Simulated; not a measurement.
# Charge state +2 of Mg_i (void) in ZnO (P6_3mc), part 2 of 2

Aim: the structure, spin and electronic states of Mg_i (void) in ZnO (P6_3mc) with charge +2. The model is a cell of 72 host atoms with 1 Mg put in.

Plane-wave PAW DFT, r2SCAN; relaxation and single points of a defect supercell at fixed charge in a uniform background.

So far: Set-up; Relaxing the atoms, r2SCAN.

### 3. Single point

Level of this step: plane-wave PAW DFT, r2SCAN; single point of a charged defect supercell on the structure relaxed with r2SCAN; PAW set soft_1.

Defect states can disperse in a cell of this size, so the energy is taken again at a 2×2×2 shifted mesh, on the relaxed structure. This run also reports how far each state near the gap is spread.

The sampling is now a 2×2×2 shifted mesh.

The input, qp2.point/input.yaml:

```yaml
crystal:
  checkpoint: "../qp2.relax.run"
  host: checkpoint
total_charge: 2
basis:
  ecutwfc: 500
  xc_grid: 2
hamiltonian:
  xc: r2scan
  pseudopotentials: { kind: paw, paw: { folder: soft_1 } }
kpoints:
  mp_grid: { grid: [2, 2, 2], shift: [0.5, 0.5, 0.5] }
scf:
  occupations: { method: fermi_dirac, width: 0.01 }
  max_iter: 80
output:
  forces: true
  eigenvalues: true
  charged_corrections:
    epsilon: [5.3, 5.3, 5.34]
    static_epsilon: [10.07, 10.07, 10.93]
    defect_position: [0.666667, 0.666667, 0.095078]
  eigenstates: { localisation: true }
  populations: true
checkpoint:
  read: "../qp2.relax.run"
  write: "../qp2.point.run"
  compress: false
  write_wavefunctions: false
  write_every: 100000
```

Started as:

```
dft run input.yaml --threads 4 --pin off --max-ram 15073MiB --backend cpu --events-out ev --progress --plain --runs-dir out
```

Numbers of over 12 decimals in the logs are rounded to 6 here.

Output:

```text
[...]
crystal.checkpoint: the structure is that of <dir>, a `relax` run, at its step 6: its result, under r2scan at a charge of 2 e; 73 atoms read, 0 with a starting moment; crystal.structure_sha256 for this input is
[...]
Crystal: 73 atoms, lattice volume = 850.248 Å³
Basis set: ecut = 500 eV, 21561 PW (Γ), exchange–correlation on 144×144×160 points (8 copies of the dense FFT grid, shifted against one another)
Bands: 401, of which v1, the nominal top of the filled ones, is band 328 counted from 1 (327 counted from 0)
Symmetry: 1 space group operations
[...]
k-points: 4 of 8 (time reversal used)
[...]
Stability of the state it starts from, as read at its close in the unpolarized treatment: not read negative (Ritz values of 1 − χ₀K, real part plus size of imaginary part, from 1.1 to 1.2, by its mixing steps under no symmetry)
[...]
SCF iter   7: F=-142161.511148 eV  HF=-142161.511148 eV  |F-HF|=7.25e-8  |Δ(HF+E_count)|=   2.49e-8  Δρ=3.93e-6  dr2=9.99e-8  dr2_τ=6.77e-9  ethr=1.52e-11  ⟨swp⟩=2.5  Hψ=5808  notcnv=0
SCF 1 converged in 7 iterations: F = -142161.511148 eV  dr2 = 9.99e-8
[...]
SCF converged after 7 iterations
Free energy (F): -142161.511148 eV
[...]
Internal energy: -142161.511148 eV  (E = F + TS)
E sigma→0 (E₀):  -142161.511148 eV
Fermi energy:    8.079442 eV
[...]
--- Forces (eV/Å), atoms counted from 1 ---
  atom   1  Zn    -0.01243330     0.00721796     0.00482812
  atom   2  Zn     0.01220833    -0.00540264     0.00849494
  [... 31 atoms left out ...]
  atom  34  Zn     0.00949408     0.00412738     0.00912399
  [... 1 atom left out ...]
  atom  36  O      0.01291999    -0.00510215    -0.02003156
  [... 2 atoms left out ...]
  atom  39  O     -0.00892178     0.00109709     0.00068393
  [... 7 atoms left out ...]
  atom  47  O      0.01322377    -0.00697439     0.00956108
  [... 10 atoms left out ...]
  atom  58  Zn     0.00394030    -0.00252064     0.00674797
  [... 1 atom left out ...]
  atom  60  O     -0.00957883     0.00605520    -0.01696434
  [... 5 atoms left out ...]
  atom  66  Zn     0.00056141    -0.01113934     0.00842741
  [... 1 atom left out ...]
  atom  68  O      0.00923903    -0.01270798    -0.01845043
  [... 2 atoms left out ...]
  atom  71  O     -0.00596859     0.00641726    -0.00059630
  [... 1 atom left out ...]
  atom  73  Mg    -0.00018578     0.00230357     0.00421649
  max |Σ_I F_I| component: 1.34e-2 eV/Å
[...]
F Makov-Payne    = n/a  (the rows are of the electrons' constant alone; dft place-levels tells what screens the charge)
[...]
--- Band table (eV) ---
[...]
[... further k-points left out ...]
--- Löwdin populations: 73 sites ---
  site symbol       q [e]
     0     Zn     10.5123
     1     Zn     10.5080
  [... 31 atoms left out ...]
    33     Zn     10.5427
  [... 1 atom left out ...]
    35      O      7.3234
  [... 2 atoms left out ...]
    38      O      7.3112
  [... 7 atoms left out ...]
    46      O      7.3108
  [... 10 atoms left out ...]
    57     Zn     10.5423
  [... 1 atom left out ...]
    59      O      7.3232
  [... 5 atoms left out ...]
    65     Zn     10.5426
  [... 1 atom left out ...]
    67      O      7.3233
  [... 2 atoms left out ...]
    70      O      7.3111
  [... 1 atom left out ...]
    72     Mg      8.4351
  spilling = 0.009067 (of n_electrons = 656.000000)
```

Wall time 2.9 min (4 threads of Arm Neoverse V2, shared host); peak memory 7.5 GiB; 11 min of CPU time.

Under r2SCAN at a 2×2×2 shifted mesh the largest force component on this structure is 0.02 eV/Å.

States next to the filling edge at the first k-point, on the run's own zero (eigenstates.tsv). The participation number counts the atoms that a state is spread over, of 73; bands count from 0.

```csv
spin,band,energy (eV),occupation,participation,largest share on,share
both,322,6.643,2.00,50.2,O19,0.04
both,323,6.710,2.00,49.4,O16,0.05
both,324,6.726,2.00,50.8,O27,0.05
both,325,6.744,2.00,47.8,O48,0.05
both,326,6.859,2.00,50.8,O3,0.04
both,327,6.959,2.00,44.8,O8,0.04
both,328,9.667,0.00,71.2,Zn58,0.02
both,329,10.516,0.00,58.2,Zn66,0.03
both,330,10.554,0.00,59.3,Zn57,0.03
both,331,10.823,0.00,70.4,O43,0.02
both,332,11.428,0.00,57.3,O40,0.02
```

Under r2SCAN at the first k-point of a 2×2×2 shifted mesh, the highest filled state is spread over 45 of 73 atoms, and the lowest empty one, 2.71 eV above it, is spread over 71 of 73 atoms.

Valence electrons by atom (Löwdin), nearest atoms first, with the excess over far atoms of the same element, which can also hold differences between inequivalent host sites (the log counts sites from 0):

```csv
atom,distance from the centre (Å),electrons,excess
Mg73,0.06,8.435,-
O36,1.98,7.323,0.019
O60,1.99,7.323,0.019
O68,1.99,7.323,0.019
O39,2.30,7.311,0.007
O71,2.31,7.311,0.007
O47,2.31,7.311,0.007
Zn34,2.45,10.543,0.032
```

From the caveats of place-levels on the r2SCAN run of this state at a 2×2×2 shifted mesh, each cut to its opening words:

- charge +2: it parts from the run at its places by a charge that spreads by about 3.6 Å along one vector (1.5 Å or more is wide), by its potential at epsilon [5.3, 5.3, [...]
- charge +2: its displacements don't fall off away from the defect: farther atoms stand 0.057 Å off the host's places

### 4. Summary of results

| Quantity | Value |
| --- | --- |
| charge | +2 |
| total moment | none, the run has no spin polarisation |
| energy gained in the first finished relaxation of this state as set up | 4.65 eV, from the start as set up |
| largest displacement from the places given at the start | 0.34 Å |
| neighbours of Mg73 | O 2.01, O 2.02, O 2.02, O 2.26, O 2.26, O 2.27 Å |
| highest filled state at the first k-point | spread over 45 of 73 atoms |
| lowest empty state at the first k-point | 2.71 eV above it, spread over 71 of 73 atoms |

At charge +2 the cell relaxes by 4.65 eV from its start (a figure that depends in part on that start) in its first finished relaxation; after the last one (r2SCAN) atoms stand up to 0.34 Å from the places given at the start; at the first k-point the highest filled state is spread over 45 of 73 atoms and the lowest empty one lies 2.71 eV above it. place-levels (r2SCAN) holds charge +2 at 0 μB, and puts (+2/+1) at 1.26 eV (with band filling) above the valence top, with a gap of 1.23 eV. The energy fell by 4.651 eV from the randomly displaced start; against the sites as typed, Zn34 ends farthest off, by 0.34 Å, once the mean shift is taken out. Against a neutral run at the same places, place-levels reads the difference in charge as wide (3.63 Å where it is widest against the cell, wide from 1.46 Å); the carrier so read can be that of either run. Keep in mind: r2SCAN makes the gap too small and tends to spread out bound carriers.

[Logs are printed without paths, hosts, clocks, repeated set-up lines and the standing remarks that a program may print on its own settings, such as how far it seeks lower states.]

[Hosts, paths, dates, database ids (printed as entryN), source tags and the programs' standing remarks are cut or masked in the printed files.]

[A defect's name tells the site on which it was built; relaxed atoms can leave that site.]

[For some hosts the program warned that the k-mesh of the response run may be too coarse for force constants and the static dielectric constant; such warnings are not shown here.]
